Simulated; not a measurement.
# Angle-resolved view of monolayer H-MoS2, strain -1 %, part 2 of 3

Aim: the bands that angle-resolved photoemission would see on monolayer H-MoS2, strain -1 %, and the vacuum level.

DFT, PBEsol, plane-wave PAW, scalar-relativistic; PAW set soft_1.

So far, gap on the k-mesh (eV): step 2 (the crystal that the slab is cut from) 0.842.

## (4) Bands by layer (continued)

A(k,E), total over k along the path and E. Zero: valence-band maximum.

Ten even steps from '_' (0.03 eV⁻¹) to '@' (5.47 eV⁻¹), each cell a mean:
```
..____________::..________________::::....::--------..____..
::----..________..::::::--::..::::....::::________..--++--::
::::--======::..::==%%@@@@@@%%++----::____..::----::....::::
____..::::::--++**++::..__..::==++====++++==------::::..____
::::......::::::..________________......______________::::::
____________________________________________________________
____________________________________________________________
____________________________________________________________
::::..____________::::::::::::::..__________________..::::::
____..::::::::----..__________..::::..____..----::::..______
________..--==--::::--::..::------::--==++==--::::__________
____..::::__________::==**==--..__::++==--........::..______
::::..____::::::--==::--::--::--++--______..::::::----::::::
..____..::____..::--++++++++++==..::::..____________....__..
----==--....::------::..__..::----..__..::::::::::::::====--
----============--..____________::==::..__________......::--
--::____..--::..__________________..--==--::::::::::::::::--
::..____::..__________________________..::::......______..::
..::====::::::::::______________..::::..__..::::::::::::::..
::::::..__________::::::::::::::..____..::::..__..::----::::
____________________________________________::::::..________
____________________________________________________________
```
Columns: k along the path (Å⁻¹) from 0 to 3.16; rows upwards: E (eV) from -6.79 to 4.15.

A(k,E), top over k along the path and E. Zero: valence-band maximum.

Values in eV⁻¹, 12 rows by 16 columns, each cell a mean:
```
0.14 0.09 0.04 0.09 0.24 0.16 0.17 0.13 0.23 0.25 0.25 0.21 0.20 0.27 0.24 0.15
0.23 0.26 0.27 0.33 0.48 0.90 0.98 0.98 0.69 0.41 0.22 0.17 0.12 0.12 0.13 0.23
0.06 0.10 0.18 0.24 0.24 0.06 0.04 0.05 0.13 0.24 0.17 0.06 0.02 0.03 0.06 0.06
0.01 0.01 0.01 0.02 0.02 0.02 0.02 0.02 0.02 0.02 0.01 0.01 0.01 0.01 0.01 0.01
0.10 0.06 0.02 0.03 0.10 0.19 0.20 0.20 0.16 0.04 0.02 0.03 0.04 0.08 0.11 0.10
0.02 0.08 0.31 0.48 0.44 0.30 0.13 0.23 0.36 0.37 0.30 0.43 0.47 0.20 0.04 0.02
0.24 0.32 0.25 0.25 0.21 0.28 0.56 0.39 0.28 0.36 0.44 0.34 0.32 0.53 0.34 0.24
0.42 0.27 0.26 0.15 0.35 0.40 0.25 0.34 0.33 0.20 0.21 0.17 0.11 0.12 0.46 0.44
0.46 0.65 0.54 0.57 0.27 0.05 0.02 0.02 0.17 0.43 0.32 0.22 0.22 0.29 0.36 0.43
0.42 0.11 0.28 0.13 0.04 0.02 0.01 0.01 0.02 0.07 0.29 0.41 0.41 0.26 0.13 0.42
0.30 0.45 0.23 0.16 0.19 0.20 0.18 0.19 0.20 0.18 0.21 0.25 0.25 0.43 0.53 0.32
0.03 0.02 0.01 0.01 0.01 0.02 0.04 0.03 0.01 0.01 0.01 0.06 0.17 0.09 0.03 0.03
```
Columns: k along the path (Å⁻¹) from 0 to 3.16; rows upwards: E (eV) from -6.79 to 4.15.

A(k,E), middle over k along the path and E. Zero: valence-band maximum.

Ten even steps from '0' (0.01 eV⁻¹) to '9' (1.74 eV⁻¹), each cell a mean:
```
310000021000000002211333341013
355210001212221221132100115853
335986422479888544311356664123
002444577621002566789987765200
553124431000000012211111001455
100000000000000000000000000001
000000000000000000000000000000
000000000000000000000000000000
653000000222222210000000012456
003543333100000123100133332100
000012210111111101356421100000
000100000024543102431000010000
110001234522122464000011111111
000010012479997412210000000000
012210122441113420012222211210
333333333100000134200000000023
110002210000000001232233333221
000010000000000000001100000000
012222332100000023310000011110
111000001233233310012100011111
000000000000100000000011100000
000000000000000000000000000000
```
Columns: k along the path (Å⁻¹) from 0 to 3.16; rows upwards: E (eV) from -6.79 to 4.15.

Peaks of A(k,E) at the labelled points: for each region the eleven nearest the zero at most, each over 6 % of that point's highest, and the highest may be left out; weight and spread sum the levels within three half widths or 0.3 eV, so near peaks share levels. Peaks of the spectral function, the first 40 of 80 rows:

```
point  weight on  E (eV)  A (1/eV)  weight near the peak  rms spread of levels (eV)
    K      total   -5.61     3.256                     1                          0
    K      total   -4.73     3.373                     1                          0
    K      total   -4.21     3.416                     1                          0
    K      total   -3.57     3.382                     1                          0
    K      total   -2.95     3.357                     1                          0
    K      total   -2.17     3.271                     1                          0
    K      total    0.01     3.199                     1                          0
    K      total    1.81     3.215                     1                          0
    K      total    3.07      3.28                     1                          0
    K      total    3.73     3.277                     1                          0
    K        top   -5.61     0.786                  0.24                          0
    K        top   -4.73     1.095                 0.328                          0
    K        top   -4.21     0.971                 0.283                          0
    K        top   -3.57     0.872                 0.253                          0
    K        top   -2.95     1.306                 0.396                          0
    K        top   -2.17      0.94                 0.287                          0
    K        top    0.01     0.314                 0.097                          0
    K        top    1.81     0.161                 0.048                          0
    K        top    3.07     0.805                  0.25                          0
    K        top    3.73       0.4                 0.119                          0
    K     middle   -5.61     0.632                 0.195                          0
    K     middle   -4.73     0.271                 0.072                          0
    K     middle   -4.21     0.664                 0.195                          0
    K     middle   -3.57     1.159                 0.356                          0
    K     middle   -2.95      0.18                 0.041                          0
    K     middle   -2.17      0.67                 0.205                          0
    K     middle    0.01     2.219                 0.697                          0
    K     middle    1.81     1.967                 0.614                          0
    K     middle    3.07     1.209                 0.361                          0
    K     middle    3.73     2.033                 0.627                          0
    Γ      total   -5.79     3.181                     1                          0
    Γ      total   -2.63     6.443                     2                          0
    Γ      total   -1.85     3.695                     1                          0
    Γ      total   -1.45     6.588                     2                          0
    Γ      total   -0.07     3.253                     1                          0
    Γ      total    2.91     7.105                     4                       0.14
    Γ      total    3.19     7.114                     4                       0.14
    Γ        top   -5.79     0.669                  0.21                          0
    Γ        top   -2.63     0.719                 0.218                          0
    Γ        top   -1.85     1.083                 0.314                          0
```

The DOS has structure finer than the step of the table below, so its rows give means over 0.5 eV, whole bins alone (the curve runs from -16.0 to 6.38 eV). Peaks (eV: height): total -12.12: 4.91, -3.92: 4.82, -3.22: 5.17, 2.68: 4.94; S 3p -5.12: 2.51, -3.92: 2.86, -3.22: 3.20, -1.72: 2.79; Mo 4d -0.82: 1.82, 2.38: 2.99, 2.68: 2.96, 2.98: 2.41; S 3s -12.12: 3.88; Mo 5s -13.92: 0.240, -13.52: 0.264, -13.02: 0.230, -3.82: 0.217.

* holds the states left over by the projection beside any projected weight of its own. The DOS by E, zero at the valence-band maximum; means over each step; values in states/eV/cell:

```
E (eV)   total     S 3p    Mo 4d     S 3s    Mo 5s   Mo 5p*
 -15.0       0        0        0        0        0        0
 -14.5  0.0371   6.0e-4   1.1e-4   0.0192   0.0171   4.5e-5
 -14.0   0.442   0.0108  0.00322    0.240    0.186  0.00189
 -13.5   0.538   0.0216   0.0112    0.325    0.175  0.00515
 -13.0   0.984   0.0386   0.0414    0.740    0.148   0.0135
 -12.5    2.75   0.0932    0.299     2.20    0.116   0.0342
 -12.0    3.21   0.0577    0.552     2.54   0.0345   0.0256
 -11.5  0.0344   3.6e-4  0.00663   0.0272   5.8e-5   2.2e-4
 -11.0       0        0        0        0        0        0
 -10.5       0        0        0        0        0        0
 -10.0       0        0        0        0        0        0
  -9.5       0        0        0        0        0        0
  -9.0       0        0        0        0        0        0
  -8.5       0        0        0        0        0        0
  -8.0       0        0        0        0        0        0
  -7.5       0        0        0        0        0        0
  -7.0       0        0        0        0        0        0
  -6.5  2.4e-4   1.6e-4   4.3e-5   9.5e-6   2.0e-5   4.0e-6
  -6.0   0.512    0.330    0.116   0.0198   0.0377  0.00884
  -5.5    2.59     1.52    0.853   0.0613    0.105   0.0452
  -5.0    2.49     1.54    0.802   0.0561   0.0444   0.0456
  -4.5   0.928    0.617    0.261   0.0312  0.00392   0.0149
  -4.0    3.23     1.90    0.898    0.251    0.110   0.0717
  -3.5    2.70     1.64    0.821    0.131   0.0561   0.0462
  -3.0    2.79     1.69     1.01   0.0436  0.00749   0.0468
  -2.5    1.74    0.982    0.691   0.0192  0.00939   0.0396
  -2.0    2.77     1.79    0.847   0.0861  0.00487   0.0484
  -1.5    2.73     2.06    0.526   0.0704   0.0115   0.0644
  -1.0    2.65     1.65    0.876   0.0372   0.0202   0.0623
  -0.5    2.23    0.734     1.40   0.0296   0.0189   0.0522
   0.0   0.641    0.184    0.434  0.00663  0.00317   0.0125
   0.5  7.1e-4   1.6e-4   5.4e-4        0        0   8.7e-6
   1.0       0        0        0        0        0        0
   1.5  0.0199  0.00384   0.0146   5.5e-5   9.7e-4   4.5e-4
   2.0    1.94    0.662     1.17   0.0194   0.0244   0.0720
   2.5    4.31     1.39     2.67   0.0717   0.0413    0.133
   3.0    3.70     1.29     2.08    0.115   0.0419    0.173
   3.5    1.97    0.770    0.989   0.0727  0.00501    0.128
   4.0    1.41    0.633    0.625   0.0597   2.2e-5   0.0908
   4.5    2.07    0.946    0.927    0.101        0   0.0972
   5.0   0.569    0.205    0.285   0.0606   2.4e-5   0.0186
   5.5   0.197  0.00685   0.0100  0.00956   0.0108    0.160
   6.0   0.787   0.0104   0.0111   0.0130   0.0495    0.703
```

This run's widths, added to any smearing of the DOS itself: Gaussian 0.6 eV, Lorentzian 0.1 eV plus 0.05 an eV of depth. Table of intensity by binding energy, zero at the valence-band maximum; values in % of the maximum within 13 eV:

```
binding energy (eV)  21.2 eV  100 eV  1253.6 eV  1486.7 eV  9251.7 eV
               -1.0     1.93    1.65       1.84       1.67      0.517
               -0.5     5.82    3.53       5.09       4.61       1.17
                0.0     39.7    17.8       33.0       29.8       6.61
                0.5     94.1    49.8       79.3       71.6       16.1
                1.0     83.4    80.0       75.1       67.6       16.3
                1.5     70.3    96.1       68.1       61.3       16.4
                2.0     79.1    88.9       74.2       66.9       17.5
                2.5     68.3    62.3       61.3       55.2       13.3
                3.0     83.8    80.2       76.3       68.8       17.4
                3.5     84.5    92.0       82.5       74.8       23.9
                4.0     69.7    80.9       71.5       65.3       23.9
                4.5     46.5    52.5       45.5       41.3       13.0
                5.0     63.5    66.3       59.5       53.7       15.3
                5.5     61.2    62.6       57.4       51.9       15.5
                6.0     24.1    26.9       23.6       21.4       7.25
                6.5     6.78    7.97       7.15       6.53       2.55
                7.0     2.96    3.73       3.59       3.33       1.58
                7.5     1.79    2.58       2.66       2.50       1.44
                8.0     1.24    2.15       2.37       2.26       1.53
                8.5    0.925    2.04       2.40       2.32       1.79
                9.0    0.721    2.17       2.70       2.64       2.23
                9.5    0.581    2.57       3.36       3.31       2.99
               10.0    0.479    3.43       4.66       4.62       4.36
               10.5    0.403    5.31       7.43       7.39       7.16
               11.0    0.344    10.3       14.8       14.8       14.5
               11.5        -    27.4       39.9       39.8       39.0
               12.0        -    61.3       88.9       88.8       87.6
               12.5        -    65.4       92.5       92.6       93.9
               13.0        -    40.6       56.0       56.3       59.6
               13.5        -    22.5       30.6       30.9       34.5
               14.0        -    13.2       18.0       18.2       21.1
               14.5        -    6.94       9.46       9.56       11.0
               15.0        -    3.65       4.98       5.01       5.56
               15.5        -    2.28       3.11       3.12       3.35
               16.0        -       -          -          -          -
```

Maxima picked by a test of local sharpness, so broad peaks and shoulders can be missing; peaks within 0.45 eV of a curve's cut are left out. Valence peaks, by row:

```
photon energy (eV)  binding energy (eV)  height (% of the maximum within 13 eV)  main shell  its share (%)
              21.2                5.243                                   70.66       Mo 4d          71.12
              21.2                3.243                                   90.41       Mo 4d          71.16
              21.2                1.893                                   80.24       Mo 4d          65.58
              21.2               0.6925                                     100       Mo 4d          82.96
               100                12.29                                   69.84        S 3s          93.07
               100                5.243                                   71.72        S 3p          88.58
               100                3.343                                   93.22        S 3p          87.58
               100                1.693                                     100        S 3p          91.41
              1254                12.24                                     100        S 3s          84.16
              1254                5.243                                   65.78       Mo 4d          59.26
              1254                3.293                                   84.76       Mo 4d          58.34
              1254                1.843                                   76.36       Mo 4d          52.58
              1254               0.6925                                   85.68       Mo 4d          75.01
              1487                12.29                                     100        S 3s          85.71
              1487                5.243                                   59.43       Mo 4d          59.27
              1487                3.293                                   76.65       Mo 4d           58.3
              1487                1.843                                   68.82       Mo 4d          52.72
              1487               0.6925                                   77.29       Mo 4d          75.14
              9252                12.29                                     100        S 3s          94.88
              9252                5.243                                      17       Mo 4d          38.77
              9252                3.793                                   26.05        S 3s          42.79
              9252                1.793                                   18.42       Mo 4d          36.07
              9252               0.7425                                   17.86       Mo 4d          59.43
```

From the valence-band maximum. Planar mean, electrostatic potential against z:

z (Å), planar mean, electrostatic potential (eV) and a bar from the least value:
```
      0.0        6.0 ##############################
      0.5        6.0 ##############################
      1.0        6.0 ##############################
      1.5        6.0 ##############################
      2.0        6.0 ##############################
      2.5        6.0 ##############################
      3.0        6.0 ##############################
      3.5        6.0 ##############################
      4.0        6.0 ##############################
      4.5        6.0 ##############################
      5.0        5.9 ##############################
      5.5        5.9 ##############################
      6.0        5.5 #############################
      6.5        3.8 ###########################
      7.0       -3.7 ##################
      7.5       -8.6 ############
      8.0       -7.3 #############
      8.5      -10.4 ##########
      9.0      -18.1 
      9.5      -13.1 ######
     10.0       -6.5 ##############
     10.5       -8.7 ############
     11.0       -6.0 ###############
     11.5        2.6 ##########################
     12.0        5.3 #############################
     12.5        5.8 ##############################
     13.0        5.9 ##############################
     13.5        6.0 ##############################
     14.0        6.0 ##############################
     14.5        6.0 ##############################
     15.0        6.0 ##############################
     15.5        6.0 ##############################
     16.0        6.0 ##############################
     16.5        6.0 ##############################
     17.0        6.0 ##############################
     17.5        6.0 ##############################
```

The run (SCF, states at listed k-points and DOS, PBEsol, MoS2, 3 atoms, k-mesh 12×12×1, cutoff 420 eV) took 18 s on 4 threads of Intel Xeon at 2.50GHz (Skylake/Cascade Lake), shared host.

[end of part 2 of 3]

[Logs are printed without paths, hosts, clocks, repeated set-up lines and the standing remarks that a program may print on its own settings, such as how far it seeks lower states.]

[Hosts, paths, dates, database ids (printed as entryN), source tags and the programs' standing remarks are cut or masked in the printed files.]

[Maps of the electrostatic potential energy from the program leave out the sawtooth potential of an applied field or a dipole correction, so their vacuum need not be flat; work functions include it.]
